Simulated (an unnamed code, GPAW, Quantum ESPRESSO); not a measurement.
# Angle-resolved view of the (211) face of bcc Be (12-atom slab), part 4 of 5

How far below the vacuum do the levels of the (211) face of bcc Be (12-atom slab) lie, and where along the normal do they sit?

unnamed code, Quantum ESPRESSO 7.5 and GPAW 26.7.0; DFT, PBEsol, plane-wave PAW, default files, scalar-relativistic (the session's first sound run).

So far, work function, upper face (eV): step 3 (relaxing the atoms, PBEsol) 4.74; step 4 (bands by layer, PBEsol) 4.74; step 5 (with LDA) 4.85.

This is not the structure that Be takes at ambient pressure and room temperature (hexagonal, No. 194); it is a model or a phase of other conditions.

## 6. The same cell in Quantum ESPRESSO

This step: DFT, PBEsol, plane waves, ultrasoft GBRV pseudopotentials, scalar-relativistic (Quantum ESPRESSO 7.5).

The main run's cell is run in Quantum ESPRESSO, with other potentials, to see which digits hang on the program.

Contents of scf.in:

```
&control
  calculation = 'scf'
  prefix = 'pes'
  outdir = './tmp'
  pseudo_dir = './pp'
  tprnfor = .true.
/
&system
  ibrav = 0
  nat = 12
  ntyp = 1
  ecutwfc = 40.0
  ecutrho = 200.0
  occupations = 'smearing'
  nbnd = 35
  smearing = 'fd'
  degauss = 0.00367
/
&electrons
  conv_thr = 7.2e-08
  mixing_beta = 0.3
  electron_maxstep = 120
  mixing_mode = 'local-TF'
/
ATOMIC_SPECIES
Be 9.0122 be_pbesol_v1.4.uspp.F.UPF
CELL_PARAMETERS angstrom
 4.156132012 -0.000000000 0.000000000
 -5.289622561 1.850982315 0.000000000
 0.000000000 0.000000000 27.254858695
ATOMIC_POSITIONS crystal
Be 0.545103671 0.545103671 0.695981517
Be 0.044253741 0.544253741 0.675261380
Be 0.025779738 0.025779738 0.626161245
Be 0.564021972 0.064021972 0.600600917
Be 0.416666667 0.416666667 0.556311188
Be 0.083333333 0.583333333 0.518770396
Be 0.750000000 0.750000000 0.481229604
Be 0.416666667 0.916666667 0.443688812
Be 0.269311361 0.269311361 0.399399083
Be 0.807553596 0.307553596 0.373838755
Be 0.789079592 0.789079592 0.324738620
Be 0.288229662 0.788229662 0.304018483
K_POINTS automatic
26 26 1 0 0 0
```

Launch:

```bash
> OMP_NUM_THREADS=1 mpirun -n 4 pw.x -nk 4 -in scf.in > scf.out
```

Numbers of over 12 decimals in the logs are rounded to 6 here.

Output:

```text
Program PWSCF v.7.5 starts

     This program is part of the open-source Quantum ESPRESSO suite
     for quantum simulation of materials; please cite
         "P. Giannozzi et al., J. Phys.:Condens. Matter 21 395502 (2009);
         "P. Giannozzi et al., J. Phys.:Condens. Matter 29 465901 (2017);
         "P. Giannozzi et al., J. Chem. Phys. 152 154105 (2020);
          URL
     in publications or presentations arising from this work. More details at

     Parallel version (MPI & OpenMP), running on       4 processor cores
     Number of MPI processes:                 4
     Threads/MPI process:                     1

     MPI processes distributed on     1 nodes
     371243 MiB available memory on the printing compute node when the environment starts

     Current dimensions of program PWSCF are:
     Max number of different atomic species (ntypx) = 10
     Max number of k-points (npk) =  40000
     Max angular momentum in pseudopotentials (lmaxx) =  4
     Message from routine setup:
     using ibrav=0 with symmetry is DISCOURAGED, use correct ibrav instead

     K-points division:     npool     =       4
     Subspace diagonalization in iterative solution of the eigenvalue problem:
     a serial algorithm will be used

     G-vector sticks info
     --------------------
     sticks:   dense  smooth     PW     G-vecs:    dense   smooth      PW
     Sum         437     355    155                67599    48453   14235

     Using Slab Decomposition

     bravais-lattice index     =            0
     lattice parameter (alat)  =       7.8540  a.u.
     unit-cell volume          =    1414.9208 (a.u.)^3
     number of atoms/cell      =           12
     number of atomic types    =            1
     number of electrons       =        48.00
     number of Kohn-Sham states=           35
     kinetic-energy cutoff     =      40.0000  Ry
     charge density cutoff     =     200.0000  Ry
     scf convergence threshold =      7.2E-08
     mixing beta               =       0.3000
     number of iterations used =            8  local-TF  mixing
     Exchange-correlation= SLA  PW   PSX  PSC
                           (   1   4  10   8   0   0   0)

     celldm(1)=   7.853951  celldm(2)=   0.000000  celldm(3)=   0.000000
     celldm(4)=   0.000000  celldm(5)=   0.000000  celldm(6)=   0.000000

     crystal axes: (cart. coord. in units of alat)
               a(1) = (   1.000000  -0.000000   0.000000 )
               a(2) = (  -1.272727   0.445362   0.000000 )
               a(3) = (   0.000000   0.000000   6.557746 )

     reciprocal axes: (cart. coord. in units 2 pi/alat)
               b(1) = (  1.000000  2.857738 -0.000000 )
               b(2) = (  0.000000  2.245366 -0.000000 )
               b(3) = ( -0.000000 -0.000000  0.152491 )

     PseudoPot. # 1 for Be read from file:
     ./pp/be_pbesol_v1.4.uspp.F.UPF
[...]
l(5) =   1
                l(6) =   2
     Q(r) pseudized with 10 coefficients,  rinner =    1.000   1.000   1.000
                                                       1.000   1.000

     atomic species   valence    mass     pseudopotential
     Be                4.00     9.01220     Be( 1.00)

      2 Sym. Ops., with inversion, found ( 1 have fractional translation)

   Cartesian axes

     site n.     atom                  positions (alat units)
         1        Be     tau(   1) = (  -0.1486646   0.2427683   4.5640701  )
         2        Be     tau(   2) = (  -0.6484328   0.2423898   4.4281927  )
         3        Be     tau(   3) = (  -0.0070308   0.0114813   4.1062065  )
[...]
11        Be     tau(  11) = (  -0.2152035   0.3514259   2.1295534  )
        12        Be     tau(  12) = (  -0.7149717   0.3510474   1.9936760  )

     number of k points=   340  Fermi-Dirac smearing, width (Ry)=  0.0037

     Number of k-points >= 100: set verbosity='high' to print them.

     Dense  grid:    67599 G-vectors     FFT dimensions: (  36,  48, 240)

     Smooth grid:    48453 G-vectors     FFT dimensions: (  36,  45, 216)

     Initial potential from superposition of free atoms

     starting charge      47.9981, renormalised to      48.0000

     negative rho (up, down):  1.529E-04 0.000E+00
     Starting wfcs are   60 randomized atomic wfcs

     Self-consistent Calculation

     iteration #  1     ecut=    40.00 Ry     beta= 0.30
     Davidson diagonalization with overlap
     ethr =  1.00E-02,  avg # of iterations =  2.1

     negative rho (up, down):  2.114E-06 0.000E+00

     total energy              =    -337.06684262 Ry
     estimated scf accuracy    <       0.64108854 Ry

     iteration #  2     ecut=    40.00 Ry     beta= 0.30
     Davidson diagonalization with overlap
     ethr =  1.34E-03,  avg # of iterations =  1.0

     negative rho (up, down):  2.216E-07 0.000E+00

     total energy              =    -336.92936699 Ry
     estimated scf accuracy    <       0.47744183 Ry

     iteration #  3     ecut=    40.00 Ry     beta= 0.30
     Davidson diagonalization with overlap
     ethr =  9.95E-04,  avg # of iterations =  2.5

[...]
total energy              =    -336.98562522 Ry
     estimated scf accuracy    <       0.05406951 Ry

[...]
ethr =  6.06E-07,  avg # of iterations =  7.0

     negative rho (up, down):  1.056E-03 0.000E+00

     total energy              =    -336.98055094 Ry
     estimated scf accuracy    <       0.00006602 Ry

     iteration # 12     ecut=    40.00 Ry     beta= 0.30
     Davidson diagonalization with overlap
     c_bands:  1 eigenvalues not converged
     ethr =  1.38E-07,  avg # of iterations =  6.5

     negative rho (up, down):  9.704E-04 0.000E+00

     total energy              =    -336.98056447 Ry
     estimated scf accuracy    <       0.00000322 Ry

     iteration # 13     ecut=    40.00 Ry     beta= 0.30
     Davidson diagonalization with overlap
     c_bands:  1 eigenvalues not converged
```

Residual by cycle:

cycle, log10 residual and a bar from the least value:
```
        1        0.9 ##############################
        2        0.8 #############################
        3       -0.1 ########################
        4        0.4 ###########################
        5        0.3 ##########################
        6        0.1 ##########################
        7       -0.4 ######################
        8       -0.7 #####################
        9       -1.1 ##################
       10       -2.4 ###########
       11       -3.0 #######
       12       -4.4
```

The run was cut off at its time limit.

After 12 cycles the residual stands at 4.4e-5.

## 7. The same cell in GPAW

This step: DFT, PBEsol, PAW datasets of GPAW, plane waves, scalar-relativistic (GPAW 26.7.0).

GPAW, with its own PAW datasets and plane waves, is a further check on the main run's cell.

Contents of run.py:

```python
import json
import numpy as np
from ase import Atoms
from ase.parallel import paropen
from gpaw import GPAW, PW, FermiDirac, Mixer, MixerDif, setup_paths

setup_paths.insert(0, '.')
atoms = Atoms(['Be', 'Be', 'Be', 'Be', 'Be', 'Be', 'Be', 'Be', 'Be', 'Be', 'Be', 'Be'],
              cell=[[4.156132, -0.0, 0.0], [-5.289623, 1.850982, 0.0], [0.0, 0.0, 27.254859]],
              scaled_positions=[[0.545104, 0.545104, 0.695982], [0.044254, 0.544254, 0.675261], [0.02578, 0.02578, 0.626161], [0.564022, 0.064022, 0.600601], [0.416667, 0.416667, 0.556311], [0.083333, 0.583333, 0.51877], [0.75, 0.75, 0.48123], [0.416667, 0.916667, 0.443689], [0.269311, 0.269311, 0.399399], [0.807554, 0.307554, 0.373839], [0.78908, 0.78908, 0.324739], [0.28823, 0.78823, 0.304018]],
              pbc=(True, True, True))
params = dict(mode=PW(420),
              xc='PBEsol',
              kpts={'size': (26, 26, 1), 'gamma': True},
              occupations=FermiDirac(0.05),
              nbands=-11,
              maxiter=200,
              txt='gs.txt',
              mixer=Mixer(0.05, 8, 80))
atoms.calc = calc = GPAW(**params)
atoms.get_potential_energy()
ef = calc.get_fermi_level()
nk, ns = len(calc.get_ibz_k_points()), calc.get_number_of_spins()
out = dict(free=atoms.get_potential_energy(force_consistent=True), ef=ef, nel=calc.get_number_of_electrons(), cell=atoms.cell[:], frac=atoms.get_scaled_positions(wrap=False),
           eig=[[calc.get_eigenvalues(k, s) for k in range(nk)] for s in range(ns)], forces=atoms.get_forces(apply_constraint=False))
out['v'] = calc.get_electrostatic_potential().mean(axis=(0, 1))
out['site_potential'] = calc.get_atomic_electrostatic_potentials()
dos = calc.dos(shift_fermi_level=False)
e = ef + np.arange(-30, 12, 0.05)
out['e'], out['dos'] = e - ef, dos.raw_dos(e, width=0.15)
kpts = [[0.5, 0.0, 0.0], [0.45, 0.0, 0.0], [0.4, 0.0, 0.0], [0.35, 0.0, 0.0], ..., [0.375, -0.375, 0.0]]  # list cut here
bands = calc.fixed_density(kpts=kpts, symmetry='off', txt='bands.txt', convergence={'bands': -2})
out['band_e'] = [[bands.get_eigenvalues(k, s) for k in range(len(kpts))] for s in range(ns)]
bands.write('bands.gpw', mode='all')
with paropen('out.json', 'w') as f:
    json.dump(out, f, default=lambda a: a.tolist())
```

Launch:

```bash
> gpaw-setup -f PBEsol Be > setup.log
> OMP_NUM_THREADS=1 mpirun -n 4 gpaw python run.py > run.log
```

Output:

```text
__  _  _
 | _ |_)|_||  |
 |__||  | ||/\| - 26.7.0

units:  Angstrom and eV
cores:  4
OpenMP: True

Versions:

Paths:

Git-hashes:

OMP_NUM_THREADS: 1

Environment variables:
  GPAW_CPUPY:          False
  GPAW_DEBUG:          False
  GPAW_MPI_BACKEND:    cgpaw
  GPAW_MPI_OPTIONS:    None
  GPAW_NO_C_EXTENSION: False
  GPAW_NO_GPU_MPI:     False
  GPAW_TRACE:          False
  GPAW_USE_GPUS:       False

Input parameters:
  mode=PW(ecut=420.0),
  kpts=MonkhorstPack(size=(26, 26, 1), gamma=True),
  maxiter=200,
  mixer=Pulay(name='pulay', nmaxold=8, beta=0.05, weight=80, sigma=0.015, g_ss=None),
  nbands=-11,
  occupations=Occupations(name='fermi-dirac', width=0.05, fixmagmom=False),
  xc=XC(name='PBEsol')

Diagonalizing LCAO Hamiltonian
Converting LCAO to pw mode

             Be
        Be

              Be
                   Be
              Be
        Be
             Be
        Be

              Be
                   Be
             Be
        Be

Atoms  # Å, Bohr magnetons
|    | symbol |         x |        y |         z |    initial magnetic moments |
|----|--------|-----------|----------|-----------|-----------------------------|
|  0 |     Be | -0.617870 | 1.008978 | 18.968891 | ( 0.0000,  0.0000,  0.0000) |
|  1 |     Be | -2.694973 | 1.007404 | 18.404143 | ( 0.0000,  0.0000,  0.0000) |
|  2 |     Be | -0.029221 | 0.047718 | 17.065930 | ( 0.0000,  0.0000,  0.0000) |
|  3 |     Be |  2.005498 | 0.118504 | 16.369296 | ( 0.0000,  0.0000,  0.0000) |
|  4 |     Be | -0.472288 | 0.771243 | 15.162178 | ( 0.0000,  0.0000,  0.0000) |
|  5 |     Be | -2.739269 | 1.079739 | 14.139003 | ( 0.0000,  0.0000,  0.0000) |
|  6 |     Be | -0.850118 | 1.388236 | 13.115856 | ( 0.0000,  0.0000,  0.0000) |
|  7 |     Be | -3.117100 | 1.696734 | 12.092681 | ( 0.0000,  0.0000,  0.0000) |
|  8 |     Be | -0.305262 | 0.498490 | 10.885563 | ( 0.0000,  0.0000,  0.0000) |
|  9 |     Be |  1.729456 | 0.569277 | 10.188929 | ( 0.0000,  0.0000,  0.0000) |
| 10 |     Be | -0.894415 | 1.460573 |  8.850716 | ( 0.0000,  0.0000,  0.0000) |
| 11 |     Be | -2.971518 | 1.459000 |  8.285968 | ( 0.0000,  0.0000,  0.0000) |

Unit cell  # Å
| periodic |         x |         y |         z |   lengths |     angles |
|----------|-----------|-----------|-----------|-----------|------------|
|      yes |  4.156132 | -0.000000 |  0.000000 |  4.156132 |  90.000000 |
|      yes | -5.289623 |  1.850982 |  0.000000 |  5.604128 |  90.000000 |
|      yes |  0.000000 |  0.000000 | 27.254859 | 27.254859 | 160.713679 |

Number of symmetries: 1
Symmetry operations  # r_c * U_cc + t_c -> r_c
|   | kind |            matrix            |
|---|------|------------------------------|
| 0 |  E   |  1, 0, 0,  0, 1, 0,  0, 0, 1 |

BZ-sampling:
  Number of BZ points: 676
  Number of IBZ points: 340

  Monkhorst-Pack size: [26, 26, 1]
  Monkhorst-Pack shift: [0.019231, 0.019231, 0.0]

K-points  # in reciprocal-cell coordinates
|     |                                coordinates |     weight |
|-----|--------------------------------------------|------------|
|   0 | (  0.00000000,   0.00000000,   0.00000000) | 0.00147929 |
|   1 | (  0.00000000,   0.03846154,   0.00000000) | 0.00295858 |
|   2 | (  0.00000000,   0.07692308,   0.00000000) | 0.00295858 |
|   3 | (  0.00000000,   0.11538462,   0.00000000) | 0.00295858 |
|   4 | (  0.00000000,   0.15384615,   0.00000000) | 0.00295858 |
|   5 | (  0.00000000,   0.19230769,   0.00000000) | 0.00295858 |
|   6 | (  0.00000000,   0.23076923,   0.00000000) | 0.00295858 |
|   7 | (  0.00000000,   0.26923077,   0.00000000) | 0.00295858 |
|   8 | (  0.00000000,   0.30769231,   0.00000000) | 0.00295858 |
|   9 | (  0.00000000,   0.34615385,   0.00000000) | 0.00295858 |
| ... |                                            |            |
| 339 | (  0.50000000,   0.50000000,   0.00000000) | 0.00147929 |

Plane wave coefficients: 4174
Cutoff: 420.0 eV

Spin-components: 1 (collinear spins)
Bands:           23
Projectors:      60
Spin-degeneracy: 2
Datatype:        complex128

  Storage: CPU
  Wave functions: 512_366_400 bytes (128_091_600 per core)
  Projectors: 579_196_800 bytes (144_799_200 per core)

Parallelization:
  kpt:    4
  domain: 1
  band:   1

Density:
  Valence electrons: 24.0
  Components: 1
  Grid points: [ 20  27 135]
  Charge: 0.0  # |e|

Potential:
  Grid points: [ 20  27 135]

species:
  Be:
    name:    Beryllium
    Z:       4.0
    valence: 2
    core:    2
    charge:  0.0  # [|e|]
    compensation charges:
      type: gauss
      rc: 0.25  # [Å]
      lmax: 2
    cutoffs:
      filter: 1.42  # [Å]
      core: 1.77  # [Å]
    projectors
    | kind |    occ | energy [eV] | rcut [Å] |
    |------|--------|-------------|----------|
    |   2s |  2.000 |      -5.543 |    0.794 |
    |   2p |  0.000 |      -1.968 |    0.794 |
    |    s |        |      21.668 |    0.794 |
    |    p |        |      25.243 |    0.794 |
    |    d |        |       0.000 |    0.794 |

    Using partial waves for Be as LCAO basis

Reference energy: -4746.318438  # eV

eigensolver:
  PPCG
  Converge bands: occupied
  niter=2

density mixing:
  Pulay-Mixer
  Linear mixing parameters: 0.05
  Old densities: 8
  Fourier metric: weight=80, sigma=0.015

occupation numbers:
  Fermi-Dirac:
    width: 0.0500  # eV

poisson solver:
  ecut: 3360.0  # eV

xc functional:
  name: PBEsol with 2 nearest neighbor stencil

convergence criteria:
- Maximum [total energy] change in last 3 cyles: 0.0005 eV / valence electron
- Maximum integral of absolute [dens]ity change: 0.0001 electrons / valence electron
- Maximum integral of absolute [eigenst]ate change: 4e-08 eV^2 / valence electron
maximum number of iterations: 200

SCF iterations
|iter     |      energy | eigst |  dens |
|---------|-------------|-------|-------|
|iter:   1|  -45.846285 | +0.27 |       |
|iter:   2|  -45.491547 | -1.02 | -0.98 |
|iter:   3|  -45.116296 | -2.28 | -1.04 |
|iter:   4|  -44.871372 | -2.26 | -1.15 |
|iter:   5|  -44.837721 | -2.67 | -1.31 |
|iter:   6|  -44.837489 | -3.65 | -1.58 |
|iter:   7|  -44.842904c| -3.98 | -1.67 |
|iter:   8|  -44.869423 | -3.33 | -1.75 |
|iter:   9|  -44.862912 | -4.17 | -2.14 |
|iter:  10|  -44.866127c| -4.66 | -2.31 |
|iter:  11|  -44.866485c| -5.36 | -2.69 |
|iter:  12|  -44.866733c| -5.88 | -2.88 |
|iter:  13|  -44.866772c| -6.69 | -3.31 |
|iter:  14|  -44.866783c| -7.22 | -3.58 |
|iter:  15|  -44.866783c| -8.01c| -3.83 |
|iter:  16|  -44.866785c| -8.05c| -3.86 |
|iter:  17|  -44.866785c| -8.21c| -4.04c|

Converged in 17 steps
Energy contributions relative to reference atoms: (reference = -4746.318438)

Energy contributions:
  Kinetic:          42.085703
  Coulomb:         -20.568033
  Zero:              0.014878
  External:          0.000000
  Xc:              -66.389475
  Entropy:          -0.019714
  Spinorbit:         0.000000
  ----------------------------
  Free energy:     -44.876642
  Extrapolated:    -44.866785

dipole moment: (-8.830364, 0.010733, 0.000436)  # |e|*Ang

Fermi level: 0.741
Eigenvalues  # (at kpt = [0.000, 0.000, 0.000])
| band index |      eig [eV] | occ [0-2] |
|------------|---------------|-----------|
|          0 |       -10.499 |     2.000 |
|        ... |               |           |
|          4 |        -6.327 |     2.000 |
|          5 |        -4.259 |     2.000 |
|          6 |        -3.489 |     2.000 |
|          7 |        -2.939 |     2.000 |
|          8 |        -2.887 |     2.000 |
|          9 |        -1.801 |     2.000 |
|         10 |        -1.538 |     2.000 |
|         11 |        -0.203 |     2.000 |
|         12 |         0.861 |     0.165 |
|         13 |         1.135 |     0.001 |
|         14 |         1.829 |     0.000 |
|         15 |         2.025 |     0.000 |
|         16 |         2.104 |     0.000 |
|         17 |         3.476 |     0.000 |
|         18 |         4.580 |     0.000 |
|         19 |         4.586 |     0.000 |
|        ... |               |           |
|         22 |         6.487 |     0.000 |

No gap
No difference between direct/indirect transitions

Forces  # eV/Ang
|        x |        y |        z |
|----------|----------|----------|
|  0.01447 | -0.02365 | -0.00311 |  # Be   0
| -0.01509 |  0.02465 |  0.02610 |  # Be   1
| -0.00549 |  0.00895 |  0.00214 |  # Be   2
|  0.01630 | -0.02661 | -0.01775 |  # Be   3
| -0.20702 |  0.33807 | -0.51421 |  # Be   4
|  0.28463 | -0.46480 |  0.33210 |  # Be   5
| -0.28463 |  0.46481 | -0.33203 |  # Be   6
|  0.20703 | -0.33809 |  0.51425 |  # Be   7
| -0.01631 |  0.02663 |  0.01770 |  # Be   8
|  0.00549 | -0.00896 | -0.00221 |  # Be   9
|  0.01509 | -0.02464 | -0.02617 |  # Be  10
| -0.01447 |  0.02365 |  0.00298 |  # Be  11

  Forces:   2.588  # ╸

Max RSS: 561.781  # MiB
```

This step gave:

```yaml
free_energy: -44.88 eV
fermi_energy: 0.7411 eV
work_function_upper_face: 4.741 eV
work_function_lower_face: 4.741 eV
dos_at_the_fermi_level: 2.401 states/eV/cell
```

[end of part 4 of 5]

[Logs are printed without paths, hosts, clocks, repeated set-up lines and the standing remarks that a program may print on its own settings, such as how far it seeks lower states.]

[Hosts, paths, dates, database ids (printed as entryN), source tags and the programs' standing remarks are cut or masked in the printed files.]

[Maps of the electrostatic potential energy from the unnamed code leave out the sawtooth potential of an applied field or a dipole correction, so their vacuum need not be flat; work functions include it.]
